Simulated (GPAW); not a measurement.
# Se on a S site in NaTiS2: the Se K absorption edge, part 2 of 3

Aim: near-edge spectra at the defect, next to it and farther off in Se on a S site in NaTiS2.

GPAW 26.7.0; X-ray absorption from dipole matrix elements to empty bands, plane-wave PAW PBE.

So far. Step 3 (The field without a hole): The mesh shows no gap, so the system is treated as a metal and the core electron is put at the Fermi level (neutral cell).

## 5. Spectrum with XCH, Se atom 5

The holes are 6.9 Å apart. In GPAW the data set carries the hole's charge, so charge=0 means a charged cell and charge=-1 a neutral one. The excited electron is kept in the cell, where it fills the lowest empty states and screens the hole. After the field has converged, empty bands are computed with the density fixed and the dipole matrix elements are summed.

The absorber has 3 Ti at 2.57 Å and 3 Na at 2.81 Å (distorted octahedral; the defect atom itself).

xas.py

```python
import numpy as np
from ase import Atoms
from ase.parallel import parprint, paropen
from gpaw import GPAW, PW, FermiDirac, Mixer, MixerDif, setup_paths
from gpaw.test import gen
setup_paths.insert(0, '.')
gen('Se', name='fch1s', xcname='PBE', corehole=(1, 0, 1), write_xml=True)
from gpaw.mpi import world
world.barrier()

atoms = Atoms('Ti4SeS7Na4',
    cell=[[-3.469, 6.00848425, 0],
     [-3.469, -6.00848425, 0],
     [0, 4.00565617, 6.86]],
    scaled_positions=[[0.0007609, 0.9992391, 0.9977185],
     [0.9919841, 0.4940871, 0.9961883],
     [0.5059132, 0.4940868, 0.9961889],
     [0.5059129, 0.0080159, 0.9961883],
     [0.2596208, 0.7403792, 0.2211383],
     [0.262847, 0.2367733, 0.210698],
     [0.7632277, 0.2367723, 0.2106981],
     [0.7632267, 0.737153, 0.210698],
     [0.7399134, 0.2600866, 0.7802599],
     [0.7365218, 0.7622955, 0.7880711],
     [0.2377044, 0.7622956, 0.7880712],
     [0.2377045, 0.2634782, 0.7880711],
     [0.5000504, 0.4999496, 0.4998492],
     [0.5029515, 0.0040053, 0.5050595],
     [0.9959942, 0.0040058, 0.5050597],
     [0.9959947, 0.4970485, 0.5050595]],
    pbc=True)
atoms.calc = calc = GPAW(legacy_gpaw=True, mode=PW(400, force_complex_dtype=True), xc='PBE', setups={4: 'fch1s'},
    kpts={'size': (3, 3, 3), 'gamma': True}, occupations=FermiDirac(0.1),
    charge=-1, mixer=Mixer(0.1, 5, 50), maxiter=150,
    convergence={'density': 0.0001, 'eigenstates': 1e-6}, txt='scf.txt')
energy = atoms.get_potential_energy() + calc.get_reference_energy()
ef = calc.get_fermi_level()
out = dict(energy=energy, fermi=ef, forces=atoms.get_forces().tolist())
parprint(f'all-electron energy {energy:.4f} eV, Fermi level {ef:.4f} eV')
ev = np.array([[calc.get_eigenvalues(k, s) for k in range(len(calc.get_ibz_k_points()))] for s in range(calc.get_number_of_spins())])
out['homo'], out['lumo'], out['counts'] = ev[ev < ef].max(), ev[ev > ef].min(), sorted(set((ev < ef).sum((0, 2)).tolist()))
out['filled'] = (ev[:, 0] < ef).sum(1).tolist()

from ase.units import Ha
from gpaw.xas import dipole_matrix_elements
nb = int(calc.get_number_of_electrons() / 2) + 155
top, nb = nb, nb + 8 + nb // 12
nscf = calc.fixed_density(kpts={'size': (4, 4, 4), 'gamma': True}, nbands=nb,
    convergence={'bands': top, 'eigenstates': 5e-3}, maxiter=60, txt='nscf.txt')
cell = atoms.cell.array
ops = [cell.T @ U.T @ np.linalg.inv(cell.T) for U in nscf.wfs.kd.symmetry.op_scc]
E = np.arange(-6, 28, 0.1)
fwhm = np.interp(E, [4, 25], [2.33, 3.5])
Y, X, zero, highest = 0, 0, 1e9, 1e9
for spin in range(nscf.get_number_of_spins()):
    wfs = nscf.wfs
    mine = wfs.bd.get_slice()  # this rank's bands
    A = dipole_matrix_elements(wfs.setups[4])
    eps = np.zeros((wfs.kd.nibzkpts, nb))
    d = np.zeros((3, A.shape[1], wfs.kd.nibzkpts, nb), complex)
    for kpt in wfs.kpt_u:
        if kpt.s == spin and 4 in kpt.P_ani:
            eps[kpt.k, mine] = kpt.eps_n * Ha
            d[:, :, kpt.k, mine] = (kpt.weight * wfs.nspins / 2) ** 0.5 * np.inner(A, kpt.P_ani[4])
    world.sum(eps)
    world.sum(d)
    T = np.einsum('amkn,bmkn->abkn', d, d.conj()).real
    T = sum(np.einsum('ai,ijkn,bj->abkn', R, T, R) for R in ops) / len(ops)
    empty = eps > ef
    zero, highest = min(zero, eps[empty].min()), min(highest, eps[:, top - 1].min())
    lines = [(eps, T, empty)] if spin == 0 else lines + [(eps, T, empty)]
for eps, T, empty in lines:
    f = np.einsum('aakn->akn', T).reshape(3, -1)
    x = eps.ravel() - zero
    w = np.interp(x, E, fwhm) / 2.35482
    g = np.exp(-0.5 * ((E[:, None] - x) / w) ** 2) / (w * (2 * np.pi) ** 0.5)
    Y = Y + (f * empty.ravel()) @ g.T
    X = X + (f * ~empty.ravel()) @ g.T
out.update(E=E.round(2).tolist(), xas=Y.tolist(), xes=X.tolist(), zero=zero, valid=highest - zero, nk=len(eps), nb=nb)
for i in range(0, len(E), 10):
    parprint(f'{E[i]:7.2f}', *(f'{v:10.3e}' for v in Y[:, i]))
import json
with paropen('out.json', 'w') as f:
    json.dump(out, f)
```

Started as:

```bash
OMP_NUM_THREADS=1 mpirun -n 4 gpaw python xas.py
```

Numbers of over 12 decimals in the logs are rounded to 6 here.

Output:

```text
Input parameters:
  charge: -1
  convergence: {density: 0.0001,
                eigenstates: 1e-06}
  kpts: {gamma: True,
         size: (3, 3, 3)}
  maxiter: 150
  mixer: {backend: pulay,
          beta: 0.1,
          method: separate,
          nmaxold: 5,
          weight: 50}
  mode: {ecut: 400.0,
         force_complex_dtype: True,
         name: pw}
  occupations: {fixmagmom: False,
                name: fermi-dirac,
                width: 0.1}
  setups: {4: fch1s}
  xc: PBE

Initialize ...

[... PAW data sets ...]

Reference energy: -239974.063621  # eV

Spin-paired calculation

[... convergence settings ...]
Symmetries present (total): 2
  [... symmetry matrices ...]

27 k-points: 3 x 3 x 3 Monkhorst-Pack grid
10 k-points in the irreducible part of the Brillouin zone
       k-points in crystal coordinates                weights
   0:     0.00000000    0.00000000    0.00000000          1/27
   1:     0.00000000    0.00000000    0.33333333          2/27
   2:     0.33333333   -0.33333333   -0.33333333          2/27
   3:     0.33333333   -0.33333333    0.00000000          2/27
   4:     0.33333333   -0.33333333    0.33333333          2/27
   5:     0.33333333    0.00000000   -0.33333333          4/27
   6:     0.33333333    0.00000000    0.00000000          4/27
   7:     0.33333333    0.00000000    0.33333333          4/27
   8:     0.33333333    0.33333333    0.00000000          2/27
   9:     0.33333333    0.33333333    0.33333333          4/27

Wave functions: Plane wave expansion
  Cutoff energy: 400.000 eV
  Number of coefficients (min, max): 5176, 5206
  Pulay-stress correction: 0.000000 eV/Ang^3 (de/decut=0.000000)
  Using FFTW library
  Wavefunction extrapolation:
    Improved wavefunction reuse through dual PAW basis

Occupation numbers: Fermi-Dirac:
  width: 0.1000  # eV

Eigensolver
   Davidson(niter=2)

Densities:
  Coarse grid: 35*35*40 grid
  Fine grid: 70*70*80 grid
  Total Charge: 0.000000

Density mixing:
  Method: separate
  Backend: pulay
  Linear mixing parameter: 0.1
  old densities: 5
  Width of damping distribution: 1.1
  Damping of long wavelength oscillations: 50

[... Hamiltonian set-up ...]
Number of atoms: 16
Number of atomic orbitals: 112
Number of bands in calculation: 79
Number of valence electrons: 125
Bands to converge: occupied

... initialized

Initializing position-dependent things.

Density initialized from atomic densities
Creating initial wave functions:
  79 bands from LCAO basis set

             Ti      Ti

               Ti
                S
                  Na
          S        S
           Tia      Na
             S
              Na
               S

         S       S

           Se

Atomic positions and initial magnetic moments

Positions:
   0 Ti    -3.469000   -2.002823    6.844349    ( 0.0000,  0.0000,  0.0000)
   1 Ti    -5.155181    6.981994    6.833852    ( 0.0000,  0.0000,  0.0000)
   2 Ti    -3.469000    4.061449    6.833856    ( 0.0000,  0.0000,  0.0000)
   3 Ti    -1.782819    6.981994    6.833852    ( 0.0000,  0.0000,  0.0000)
   4 Se    -3.469000   -2.002825    1.517009    ( 0.0000,  0.0000,  0.0000)
   5 S     -1.733183    1.000647    1.445388    ( 0.0000,  0.0000,  0.0000)
   6 S     -3.469000    4.007183    1.445389    ( 0.0000,  0.0000,  0.0000)
[...]
13 Na    -1.758633    5.021005    3.464708    ( 0.0000,  0.0000,  0.0000)
  14 Na    -3.469000    7.983442    3.464710    ( 0.0000,  0.0000,  0.0000)
  15 Na    -5.179367    5.021005    3.464708    ( 0.0000,  0.0000,  0.0000)

Unit cell:
           periodic     x           y           z      points  spacing
  1. axis:    yes   -3.469000    6.008484    0.000000    35     0.1648
  2. axis:    yes   -3.469000   -6.008484    0.000000    35     0.1648
  3. axis:    yes    0.000000    4.005656    6.860000    40     0.1715

  Lengths:   6.938000   6.938000   7.943858
  Angles:  115.892853  64.107147 120.000000

Effective grid spacing dv^(1/3) = 0.1800

iter:   1   -98.141504
iter:   2   -96.636890   -0.84  -1.26
iter:   3   -95.515062   -1.55  -1.33
iter:   4   -95.028193   -1.30  -1.43
iter:   5   -95.161059   -2.07  -1.58
iter:   6   -95.002976   -1.78  -1.62
iter:   7   -95.066337   -2.04  -1.89
iter:   8   -95.004090   -2.74  -2.24
iter:   9   -95.003265   -3.46  -2.57
iter:  10   -95.000581c  -3.64  -2.65
iter:  11   -95.000349c  -4.60  -2.97
iter:  12   -95.001051c  -4.17  -3.04
iter:  13   -95.000407c  -5.07  -3.11
iter:  14   -95.000146c  -4.98  -3.42
iter:  15   -95.000202c  -5.94  -3.62
iter:  16   -95.000185c  -6.18c -3.70
iter:  17   -95.000185c  -6.57c -3.87
iter:  18   -95.000174c  -7.04c -3.97
iter:  19   -95.000147c  -6.84c -4.10c

Converged after 19 iterations.

Dipole moment: (-0.000000, 4.571566, 2.959882) |e|*Ang

Energy contributions relative to reference atoms: (reference = -239974.063621)

Kinetic:       +127.309660
Potential:     -126.141701
External:        +0.000000
XC:             -96.143524
Entropy (-ST):   -0.391408
Local:           +0.171121
SIC:             +0.000000
--------------------------
Free energy:    -95.195851
Extrapolated:   -95.000147

Showing only first 2 kpts
 Kpt  Band  Eigenvalues  Occupancy
  0    60      5.97675    1.99979
  0    61      6.06477    1.99949
  0    62      6.06477    1.99949
  0    63      6.79003    1.47098

  1    60      6.13905    1.99893
  1    61      6.23832    1.99711
  1    62      6.23832    1.99711
[...]
Fermi level: 6.89229

No gap
No difference between direct/indirect transitions

Forces in eV/Ang:
  0 Ti    0.00000   -0.00002   -0.01731
  1 Ti    0.82521   -0.47636   -0.57282
  2 Ti    0.00000    0.95285   -0.57287
  3 Ti   -0.82521   -0.47636   -0.57282
  4 Se    0.00000   -0.00009    0.78367
  5 S     0.00684   -0.00384    0.19326
  6 S     0.00000    0.00774    0.19318
[...]
13 Na   -0.15615    0.09016    0.14168
 14 Na    0.00000   -0.18032    0.14168
 15 Na    0.15615    0.09016    0.14168
Scalar-relativistic atomic PBE calculation for Se (Selenium, Z=34)
Core hole in 1s state (1s occupation: 1.0)
600 radial gridpoints.
|------------------------------------------------|
|------------------------------------------------|
[... the atom generator's iteration count ...]

Energy contributions:
-------------------------
Kinetic:    +1995.332652
XC:           -77.338929
Potential:  -3880.415820
-------------------------
Total:      -1962.422097

state      eigenvalue         ekin         rmax
-----------------------------------------------
1s^1.0 :  -474.645999   596.265971        0.029
2s^2.0 :   -62.888667   119.745014        0.161
2p^6.0 :   -56.461753   117.818727        0.128
3s^2.0 :    -8.979962    28.652734        0.489
3p^6.0 :    -6.776424    26.375695        0.482
3d^10.0:    -2.889029    21.572423        0.430
4s^2.0 :    -1.099374     4.413458        1.422
4p^4.0 :    -0.643622     3.138376        1.627
-----------------------------------------------
(units: Bohr and Hartree)

Generating PAW setup
Kinetic energy of the core from tauc = 1996.400626
Cutoffs:
rc(s)=1.600
rc(p)=1.900
rc(d)=1.600
rc(vbar)=1.440
rc(comp)=1.600
rc(nct)=1.900

Kinetic energy of the core states: 1973.952231
Charge: 1.0
Core electrons: 27.0
Valence electrons: 6.0
Pseudo-core charge: 0.683671
Shape function alpha=3.906
Pseudo-electron charge 7.110734
state    eigenvalue         norm
--------------------------------
4s(2) :    -1.099374     1.141074
*s    :    -0.099374
4p(4) :    -0.643622     1.036229
*p    :     0.356378
*d    :     0.000000
--------------------------------

Diagonalizing with gridspacing h=0.050

state   all-electron     PAW
-------------------------------
4s:      -1.099374    -1.100023
4p:      -0.643622    -0.644201
*d:                   -0.133486
*f:                   -0.018142
-------------------------------
all-electron energy -240069.0638 eV, Fermi level 6.8923 eV
[...]
25.00  6.689e-08  6.689e-08  6.494e-08
  26.00  6.273e-08  6.273e-08  6.261e-08
  27.00  5.997e-08  5.997e-08  6.225e-08
```

It took 2.6 min on 4 MPI ranks of Intel Xeon Platinum 8375C at 2.90GHz (Ice Lake), shared host; peak memory 0.55 GiB.

The Se K spectrum, Se atom 5, excited-electron core hole (neutral cell) (energy from the lowest empty level; intensity scaled to a mean of 1 over the first 20 eV):

```tsv
E (eV)	isotropic	ε ∥ x	ε ∥ z
-2.0	0.01	0.02	0.01
-1.5	0.04	0.05	0.02
-1.0	0.10	0.12	0.06
-0.5	0.21	0.25	0.12
0.0	0.34	0.41	0.22
0.5	0.50	0.58	0.33
1.0	0.64	0.74	0.44
1.5	0.74	0.83	0.54
2.0	0.78	0.83	0.66
2.5	0.76	0.73	0.82
3.0	0.74	0.60	1.02
3.5	0.74	0.50	1.24
4.0	0.78	0.47	1.40
4.5	0.82	0.52	1.41
5.0	0.85	0.61	1.32
5.5	0.90	0.75	1.20
6.0	0.98	0.91	1.13
6.5	1.10	1.09	1.13
7.0	1.23	1.26	1.18
7.5	1.34	1.40	1.21
8.0	1.40	1.49	1.22
8.5	1.39	1.51	1.17
9.0	1.34	1.48	1.07
9.5	1.27	1.42	0.97
10.0	1.22	1.37	0.91
10.5	1.19	1.32	0.93
11.0	1.19	1.28	1.02
11.5	1.21	1.23	1.16
12.0	1.21	1.16	1.30
12.5	1.18	1.08	1.40
13.0	1.14	0.99	1.44
13.5	1.09	0.93	1.42
14.0	1.05	0.90	1.35
14.5	1.02	0.90	1.24
15.0	1.00	0.94	1.11
15.5	0.98	0.97	0.99
16.0	0.96	0.99	0.90
16.5	0.94	0.98	0.85
17.0	0.91	0.96	0.82
17.5	0.89	0.92	0.82
18.0	0.88	0.91	0.83
18.5	0.90	0.92	0.85
19.0	0.94	0.96	0.89
19.5	0.99	1.02	0.93
20.0	1.04	1.06	0.98
20.5	1.07	1.09	1.02
21.0	1.08	1.10	1.05
21.5	1.07	1.08	1.06
22.0	1.04	1.03	1.04
22.5	0.99	0.98	1.00
23.0	0.93	0.92	0.94
23.5	0.88	0.88	0.89
24.0	0.84	0.84	0.83
24.5	0.81	0.81	0.79
25.0	0.78	0.79	0.77
25.5	0.76	0.77	0.75
26.0	0.74	0.74	0.74
```

Main maxima below 25 eV (height): 2.0 eV (0.78), 8.2 eV (1.40) and 21.0 eV (1.08). A K edge sees empty p states; the first features are Se p mixed into the empty d states of the Ti neighbours, and the broad ones above probably into the cations' higher empty bands.

The energy difference (zero at 12693 eV) isn't read as a photon energy: for so heavy an absorber the terms left out (the hole's spin, the functional's error) amount to tens of eV or more.

## 6. Reference energy of the cell

The absorbing element, whose data set is made anew, changes for the next run, so it gets a reference energy of its own.

scf.py

```python
import numpy as np
from ase import Atoms
from ase.parallel import parprint, paropen
from gpaw import GPAW, PW, FermiDirac, Mixer, MixerDif, setup_paths
from gpaw.test import gen
setup_paths.insert(0, '.')
gen('Ti', name='nch1s', xcname='PBE', corehole=(1, 0, 0), write_xml=True)
from gpaw.mpi import world
world.barrier()

atoms = Atoms('Ti4SeS7Na4',
    cell=[[-3.469, 6.00848425, 0],
     [-3.469, -6.00848425, 0],
     [0, 4.00565617, 6.86]],
    scaled_positions=[[0.0007609, 0.9992391, 0.9977185],
     [0.9919841, 0.4940871, 0.9961883],
     [0.5059132, 0.4940868, 0.9961889],
     [0.5059129, 0.0080159, 0.9961883],
     [0.2596208, 0.7403792, 0.2211383],
     [0.262847, 0.2367733, 0.210698],
     [0.7632277, 0.2367723, 0.2106981],
     [0.7632267, 0.737153, 0.210698],
     [0.7399134, 0.2600866, 0.7802599],
     [0.7365218, 0.7622955, 0.7880711],
     [0.2377044, 0.7622956, 0.7880712],
     [0.2377045, 0.2634782, 0.7880711],
     [0.5000504, 0.4999496, 0.4998492],
     [0.5029515, 0.0040053, 0.5050595],
     [0.9959942, 0.0040058, 0.5050597],
     [0.9959947, 0.4970485, 0.5050595]],
    pbc=True)
atoms.calc = calc = GPAW(legacy_gpaw=True, mode=PW(400, force_complex_dtype=True), xc='PBE', setups={2: 'nch1s'},
    kpts={'size': (3, 3, 3), 'gamma': True}, occupations=FermiDirac(0.1),
    charge=0, mixer=Mixer(0.1, 5, 50), maxiter=150,
    convergence={'density': 0.0001, 'eigenstates': 1e-6}, txt='scf.txt')
energy = atoms.get_potential_energy() + calc.get_reference_energy()
ef = calc.get_fermi_level()
out = dict(energy=energy, fermi=ef, forces=atoms.get_forces().tolist())
parprint(f'all-electron energy {energy:.4f} eV, Fermi level {ef:.4f} eV')
ev = np.array([[calc.get_eigenvalues(k, s) for k in range(len(calc.get_ibz_k_points()))] for s in range(calc.get_number_of_spins())])
out['homo'], out['lumo'], out['counts'] = ev[ev < ef].max(), ev[ev > ef].min(), sorted(set((ev < ef).sum((0, 2)).tolist()))
out['filled'] = (ev[:, 0] < ef).sum(1).tolist()
import json
with paropen('out.json', 'w') as f:
    json.dump(out, f)
```

Started as:

```bash
OMP_NUM_THREADS=1 mpirun -n 4 gpaw python scf.py
```

Output:

```text
Input parameters:
  convergence: {density: 0.0001,
                eigenstates: 1e-06}
  kpts: {gamma: True,
         size: (3, 3, 3)}
  maxiter: 150
  mixer: {backend: pulay,
          beta: 0.1,
          method: separate,
          nmaxold: 5,
          weight: 50}
  mode: {ecut: 400.0,
         force_complex_dtype: True,
         name: pw}
  occupations: {fixmagmom: False,
                name: fermi-dirac,
[...]
4s(2) :    -0.164137     0.992018
3p(6) :    -1.428160     0.433832
4p(0) :    -0.053893     0.982293
3d(2) :    -0.156485     0.588344
*d    :     0.843515
--------------------------------

Diagonalizing with gridspacing h=0.050

state   all-electron     PAW
-------------------------------
3s:      -2.301366    -2.301666
3p:      -1.428160    -1.428851
3d:      -0.156485    -0.156983
*f:                    0.063889
-------------------------------
all-electron energy -252762.3213 eV, Fermi level 6.6638 eV
[key lines of the parts left out:]
Converged after 17 iterations.
Dipole moment: (-0.000000, 5.495686, 3.399063) |e|*Ang
Free energy:    -85.129027
Fermi level: 6.66378
```

It took 45 s on 4 MPI ranks; peak memory 0.29 GiB.

Reference energy: -252762.321 eV with the cores included.

[end of part 2 of 3]

[Banner, clock and machine lines of the logs are left out without a mark of their own.]

[Logs are printed without paths, hosts, clocks, repeated set-up lines and the standing remarks that a program may print on its own settings, such as how far it seeks lower states.]

[Hosts, paths, dates, database ids (printed as entryN), source tags and the programs' standing remarks are cut or masked in the printed files.]

[Lists of maxima count a maximum above −3 eV only where it reaches 4 % of the highest in the window and stands out from its surroundings by 2 % of it (1.5 % where it reaches 55 %); shoulders and weaker maxima are passed over, and of the rest the first, up to two pre-edge ones and the few strongest are named.]
